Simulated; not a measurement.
# V_O (site 1) (+2) in a 48-atom cell of ZrO2 (P2_1/c), part 2 of 2

One charge state (+2) of a vacancy in ZrO2 (P2_1/c), run in a cell of 48 host atoms with 1 O taken out.

Plane-wave PAW DFT, r2SCAN; relaxation and single points of a defect supercell at fixed charge in a uniform background.

So far: Set-up; Relaxing the atoms, r2SCAN.

### Step 3. Single point on the relaxed structure

Level of this step: plane-wave PAW DFT, r2SCAN; single point of a charged defect supercell on the structure relaxed with r2SCAN; PAW set soft_1.

The relaxed structure is kept and the sampling changed to a 2×2×2 shifted mesh. This run also reports how far each state near the gap is spread.

The sampling is now a 2×2×2 shifted mesh.

Input file qp2.point/input.yaml:

```yaml
crystal:
  checkpoint: "../qp2.relax.run"
  host: checkpoint
total_charge: 2
basis:
  ecutwfc: 500
  xc_grid: 2
hamiltonian:
  xc: r2scan
  pseudopotentials: { kind: paw, paw: { folder: soft_1 } }
kpoints:
  mp_grid: { grid: [2, 2, 2], shift: [0.5, 0.5, 0.5] }
scf:
  occupations: { method: fermi_dirac, width: 0.01 }
  max_iter: 60
output:
  forces: true
  eigenvalues: true
  charged_corrections:
    epsilon: [[5.41, 0.0, 0.17], [0.0, 5.46, 0.0], [0.17, 0.0, 5.06]]
    static_epsilon: [[24.57, 0.0, 1.56], [0.0, 22.75, 0.0], [1.56, 0.0, 17.9]]
    defect_position: [0.382361, 0.536245, 0.396512]
  eigenstates: { localisation: true }
  populations: true
  band_densities: [{ bands: [v1, v1] }, { bands: [c1, c1] }]
  write_density: true
  write_potential: true
  volumetric_format: npy
checkpoint:
  read: "../qp2.relax.run"
  write: "../qp2.point.run"
  compress: false
  write_wavefunctions: false
  write_every: 100000
```

Run with:

```console
dft run input.yaml --threads 4 --pin off --max-ram 7536MiB --backend cpu --events-out ev --progress --plain --runs-dir out
```

Numbers of over 12 decimals in the logs are rounded to 6 here.

Output:

```text
[...]
crystal.checkpoint: the structure is that of <dir>, a `relax` run, at its step 5: its result, under r2scan at a charge of 2 e; 47 atoms read, 0 with a starting moment; crystal.structure_sha256 for this input is
[...]
Crystal: 47 atoms, lattice volume = 566.380 Å³
Basis set: ecut = 500 eV, 14407 PW (Γ), exchange–correlation on 144×128×144 points (8 copies of the dense FFT grid, shifted against one another)
Bands: 235, of which v1, the nominal top of the filled ones, is band 188 counted from 1 (187 counted from 0)
Symmetry: 1 space group operations
[...]
k-points: 4 of 8 (time reversal used)
[...]
Stability of the state it starts from, as read at its close in the unpolarized treatment: not read negative (Ritz values of 1 − χ₀K, real part plus size of imaginary part, from 0.96 to 1.6, by its mixing steps under no symmetry)
[...]
SCF iter   6: F=-84865.264438 eV  HF=-84865.264438 eV  |F-HF|=2.60e-9  |Δ(HF+E_count)|=   2.57e-8  Δρ=1.41e-6  dr2=1.00e-8  dr2_τ=1.26e-9  ethr=2.66e-11  ⟨swp⟩=10.0  Hψ=5814  notcnv=0
SCF 1 converged in 6 iterations: F = -84865.264438 eV  dr2 = 1.00e-8
[...]
SCF converged after 6 iterations
Free energy (F): -84865.264438 eV
[...]
Internal energy: -84865.264438 eV  (E = F + TS)
E sigma→0 (E₀):  -84865.264438 eV
Fermi energy:    11.676516 eV
[...]
--- Forces (eV/Å), atoms counted from 1 ---
  atom   1  Zr     0.00445436    -0.01009932     0.00474829
  atom   2  Zr     0.00180213     0.00466219    -0.00981017
  [... 3 atoms left out ...]
  atom   6  Zr    -0.01428974     0.00294774     0.02058228
  [... 4 atoms left out ...]
  atom  11  Zr    -0.00690298    -0.00726899    -0.00700033
  [... 1 atom left out ...]
  atom  13  Zr    -0.00328741    -0.00316240    -0.00319220
  [... 7 atoms left out ...]
  atom  21  O      0.00315116    -0.00254493     0.00450097
  [... 3 atoms left out ...]
  atom  25  O     -0.00412461     0.00608368     0.01214810
  [... 2 atoms left out ...]
  atom  28  O     -0.00007403     0.00695216     0.00031775
  atom  29  O      0.00482418     0.02071077    -0.00127468
  [... 1 atom left out ...]
  atom  31  O      0.00752645     0.00329084     0.00323716
  [... 11 atoms left out ...]
  atom  43  O      0.00884389    -0.00419508    -0.01121982
  [... 4 atoms left out ...]
  max |Σ_I F_I| component: 1.09e-3 eV/Å
[...]
F Makov-Payne    = n/a  (the rows are of the electrons' constant alone; dft place-levels tells what screens the charge)
[...]
--- Band table (eV) ---
[...]
[... further k-points left out ...]
--- Löwdin populations: 47 sites ---
  site symbol       q [e]
     0     Zr     10.4079
     1     Zr     10.4385
  [... 3 atoms left out ...]
     5     Zr     10.4438
  [... 4 atoms left out ...]
    10     Zr     10.4347
  [... 1 atom left out ...]
    12     Zr     10.4369
  [... 7 atoms left out ...]
    20      O      6.7185
  [... 3 atoms left out ...]
    24      O      6.7615
  [... 2 atoms left out ...]
    27      O      6.7698
    28      O      6.7736
  [... 1 atom left out ...]
    30      O      6.7444
  [... 11 atoms left out ...]
    42      O      6.6905
  [... 4 atoms left out ...]
  spilling = 0.004062 (of n_electrons = 376.000000)
--- Band densities, each state counted as filled ---
  window                                       electrons  max residual (eV)  cut levels
  bands: [v1, v1]                               2.000000             1.2e-9           0
  bands: [c1, c1]                               2.000000             1.0e-4           0
```

The job ended after 78 s (4 threads of Arm Neoverse V1, shared host; peak memory 3.3 GiB).

Under r2SCAN at a 2×2×2 shifted mesh the largest force component on this structure is 0.02 eV/Å.

States next to the filling edge at the first k-point, on the run's own zero (eigenstates.tsv). The participation number counts the atoms that a state is spread over, of 47; bands count from 0.

```csv
spin,band,energy (eV),occupation,participation,largest share on,share
both,182,9.315,2.00,25.0,O19,0.09
both,183,9.339,2.00,29.2,O43,0.08
both,184,9.463,2.00,19.7,O23,0.11
both,185,9.508,2.00,13.4,O47,0.18
both,186,9.544,2.00,16.2,O43,0.13
both,187,9.603,2.00,10.5,O19,0.22
both,188,13.594,0.00,11.7,Zr11,0.17
both,189,14.262,0.00,30.2,Zr7,0.07
both,190,14.377,0.00,28.6,Zr5,0.07
both,191,14.580,0.00,24.1,Zr5,0.10
both,192,14.616,0.00,27.3,Zr5,0.09
```

Under r2SCAN at the first k-point of a 2×2×2 shifted mesh, the highest filled state is spread over 11 of 47 atoms, and the lowest empty one, 3.99 eV above it, is spread over 12 of 47 atoms.

Löwdin populations of the atoms near the centre, and their excess over far atoms of the same element, which can also hold differences between inequivalent host sites (the log counts sites from 0):

```csv
atom,distance from the centre (Å),electrons,excess
O29,2.26,6.774,0.073
O21,2.31,6.718,0.018
Zr2,2.36,10.438,0.038
Zr11,2.38,10.435,0.034
Zr6,2.41,10.444,0.043
Zr13,2.44,10.437,0.036
O28,2.53,6.770,0.069
O25,2.56,6.762,0.061
```

Smooth density of the highest filled band in the bc plane at fractional x = 0.382, through the centre, with atoms of Zr and O within 0.45 Å of it.

Values in units of 1e-2 Å⁻³, 13 rows by 16 columns, each cell a mean:
```
0.3 0.2 0.1 0.0 0.1 0.3 0.2 0.1 0.1 0.1 0.0 0.0 0.0 0.0 0.0 0.1
0.6 0.3 0.0 0.0 0.1 0.0 0.0 0.4 0.8 0.3 0.0 0.1 0.2 0.1 0.0 0.2
0.0 0.0 0.0 0.1 0.0 0.0 0.1 0.7 0.8 0.2 0.4 2.1 2.1 0.2 0.0 0.0
0.0 0.0 0.0 0.1 0.1 0.1 0.0 0.1 0.1 0.1 0.8 4.4 2.6 0.3 0.0 0.0
0.1 0.0 0.1 0.9 1.0 0.2 0.0 0.1 0.1 0.1 0.4 2.1 1.4 0.2 0.2 0.3
0.1 0.0 0.2 0.7 0.4 0.1 0.0 0.1 0.0 0.1 0.2 0.2 0.1 0.3 0.9 0.6
0.0 0.0 0.0 0.0 0.0 0.0 0.0 0.0 0.0 0.0 0.0 0.0 0.0 0.2 0.4 0.2
0.2 0.1 0.0 0.0 0.1 0.1 0.0 0.0 0.0 0.0 0.0 0.0 0.0 0.1 0.0 0.1
0.8 0.3 0.1 1.0 2.4 0.7 0.0 0.0 0.0 0.0 0.0 0.0 0.0 0.1 0.1 0.4
0.3 0.1 0.6 5.7 7.6 1.2 0.2 0.0 0.0 0.0 0.0 0.0 0.0 0.0 0.1 0.2
0.0 0.1 0.2 1.2 4.6 1.2 0.2 0.3 0.2 0.0 0.0 0.1 0.2 0.1 0.0 0.0
0.0 0.0 0.1 0.3 0.2 0.5 1.7 1.4 0.3 0.0 0.1 0.7 0.6 0.1 0.0 0.0
0.0 0.0 0.0 0.0 0.2 1.3 2.3 0.9 0.1 0.0 0.1 0.2 0.1 0.0 0.0 0.0
```
Columns run along b (8.6 Å), rows up along c (9.6 Å). Atoms in or near the plane, at fractional coordinates: Zr at (0.25, 0.84), Zr at (0.78, 0.34), Zr at (0.01, 0.12), Zr at (0.51, 0.65), O at (0.24, 0.22), O at (0.70, 0.69), O at (0.03, 0.90), O at (0.21, 0.60), O at (0.72, 0.09).

Smooth density of the lowest empty band in the bc plane at fractional x = 0.382, through the centre, with atoms of Zr and O within 0.45 Å of it.

Ten steps, logarithmic in the rise over the least value, from '_' (0.00 Å⁻³) to '@' (0.12 Å⁻³), each cell a mean:
```
________________________________________________
....________......______________________________
....______........____________________________..
______________________....__________....________
____________....____......________..::..________
__________....________::::::____..--::__________
__________________::++##**--..____::--::..______
________________..==##%%**++==....----::..______
________....::____--++**##**::....______________
______..::::..____--****++++++++==::..__________
______....______..----++##%%##****==--..________
__________________..++%%%%@@%%####**++::________
________________..==##%%@@@@@@%%%%##**--....____
________________--++##@@@@@@@@@@@@%%##--==::____
__..____________--**%%@@@@@@@@@@@@@@##**++++--..
::::..________..::++%%@@@@@@@@@@@@%%####@@%%++..
::........__==**--++##%%%%%%%%##**++**%%@@%%--..
......--====##%%++--**####****==::==--####==....
::..--++##%%****::::++++++==--......__--::....::
--::==******....__..------::..______________::==
----==++==::________........______..::..____::--
--::::::::..__________________..::--::____..::::
--..__________________________..::::____..::::::
::____________________________....______....__..
```
Columns run along b (8.6 Å), rows up along c (9.6 Å). Atoms in or near the plane, at fractional coordinates: Zr at (0.25, 0.84), Zr at (0.78, 0.34), Zr at (0.01, 0.12), Zr at (0.51, 0.65), O at (0.24, 0.22), O at (0.70, 0.69), O at (0.03, 0.90), O at (0.21, 0.60), O at (0.72, 0.09).

Electrostatic potential energy in the bc plane at fractional x = 0.382, through the centre, with atoms of Zr and O within 0.45 Å of it. With pseudopotentials it is smooth inside the atoms' cores, unlike the true potential.

Values in eV, 13 rows by 16 columns, each cell a mean:
```
-11 -10  10   4  -9  -7   7  14  15  16  16  16  15  12  10   7
-28 -13  -2 -35 -45 -34   1  13  15  16  16  16  16  15  13  -4
  8   9 -11 -39 -37 -13   9  11  11  13  15  11   6  12  12  10
 14  12   6   0   2  10   9  -6 -16  -5   3 -20 -16  11  12  13
 16  15   8 -19 -19   6 -13 -42 -44 -18   6   3  11  15  15  16
 16  15   3 -17  -2   7 -17 -34 -23   2  13  15  16  16  15  16
 15  15  15  15  15  12   7   5   8  12  13  13  10   8  10  14
 15  16  16  16  16  15  13  12  13  13  10  -3 -26 -31  -9  10
 13  16  16  16  11  12  14  13  13  11   2 -31 -46 -41  -8  10
  9  11  13  -6 -24  -3  13  13  14  12   3 -17 -24  -7   9  11
-27 -12   7  -3  -2  12  15  15  15  14  12   2  -4   9   5 -16
-44 -17   9  15  16  16  16  16  16  16   5 -25 -22   5 -18 -45
-13   6  14  15  14  13  14  16  16  15  10   1   8   8 -12 -26
```
Columns run along b (8.6 Å; values clipped at the 3rd and 97th percentile), rows up along c (9.6 Å). Atoms in or near the plane, at fractional coordinates: Zr at (0.25, 0.84), Zr at (0.78, 0.34), Zr at (0.01, 0.12), Zr at (0.51, 0.65), O at (0.24, 0.22), O at (0.70, 0.69), O at (0.03, 0.90), O at (0.21, 0.60), O at (0.72, 0.09).

From the caveats of place-levels on the r2SCAN run of this state at a 2×2×2 shifted mesh, each cut to its opening words:

- charge +2: it parts from the run at its places by a charge that spreads by about 1.4 Å along one vector (1.2 Å or more is wide), by its potential at epsilon [[5.41, 0, [...]
- charge +2: its alignment with the host at atomic sites is doubtful: the mean over the far sites moves by -0.0609 eV from their farther parts to their nearer, more than [...]
- charge +2: its displacements don't fall off away from the defect: farther atoms stand 0.051 Å off the host's places

### Step 4. What came out

```json
{
 "charge": "+2",
 "total moment": "none, the run has no spin polarisation",
 "energy gained in the first finished relaxation of this state as set up": "3.76 eV, from the randomly displaced start",
 "largest displacement from the ideal sites": "0.34 Å",
 "atoms nearest to the centre": "O 2.26, O 2.31, Zr 2.36, Zr 2.38, Zr 2.41, Zr 2.44 Å",
 "highest filled state at the first k-point": "spread over 11 of 47 atoms",
 "lowest empty state at the first k-point": "3.99 eV above it, spread over 12 of 47 atoms"
}
```

In words: At charge +2 the cell relaxes by 3.76 eV from its start (a figure that depends in part on that start) in its first finished relaxation; after the last one (r2SCAN) atoms stand up to 0.34 Å from the ideal sites; at the first k-point the highest filled state is spread over 11 of 47 atoms and the lowest empty one lies 3.99 eV above it. place-levels (r2SCAN) holds charge +2 at 0 μB, and puts (+2/+1) at 2.60 eV above the valence top, with a gap of 4.16 eV. The energy fell by 3.760 eV from the randomly displaced start; against the sites as typed, O29 ends farthest off, by 0.34 Å, once the mean shift is taken out. Against a neutral run at the same places, place-levels reads the difference in charge as wide (1.36 Å where it is widest against the cell, wide from 1.17 Å); the carrier so read can be that of either run. Limits: the images are only 8.6 Å apart; r2SCAN makes the gap too small and tends to spread out bound carriers.

[Logs are printed without paths, hosts, clocks, repeated set-up lines and the standing remarks that a program may print on its own settings, such as how far it seeks lower states.]

[Hosts, paths, dates, database ids (printed as entryN), source tags and the programs' standing remarks are cut or masked in the printed files.]

[A defect's name tells the site on which it was built; relaxed atoms can leave that site.]

[For some hosts the program warned that the k-mesh of the response run may be too coarse for force constants and the static dielectric constant; such warnings are not shown here.]
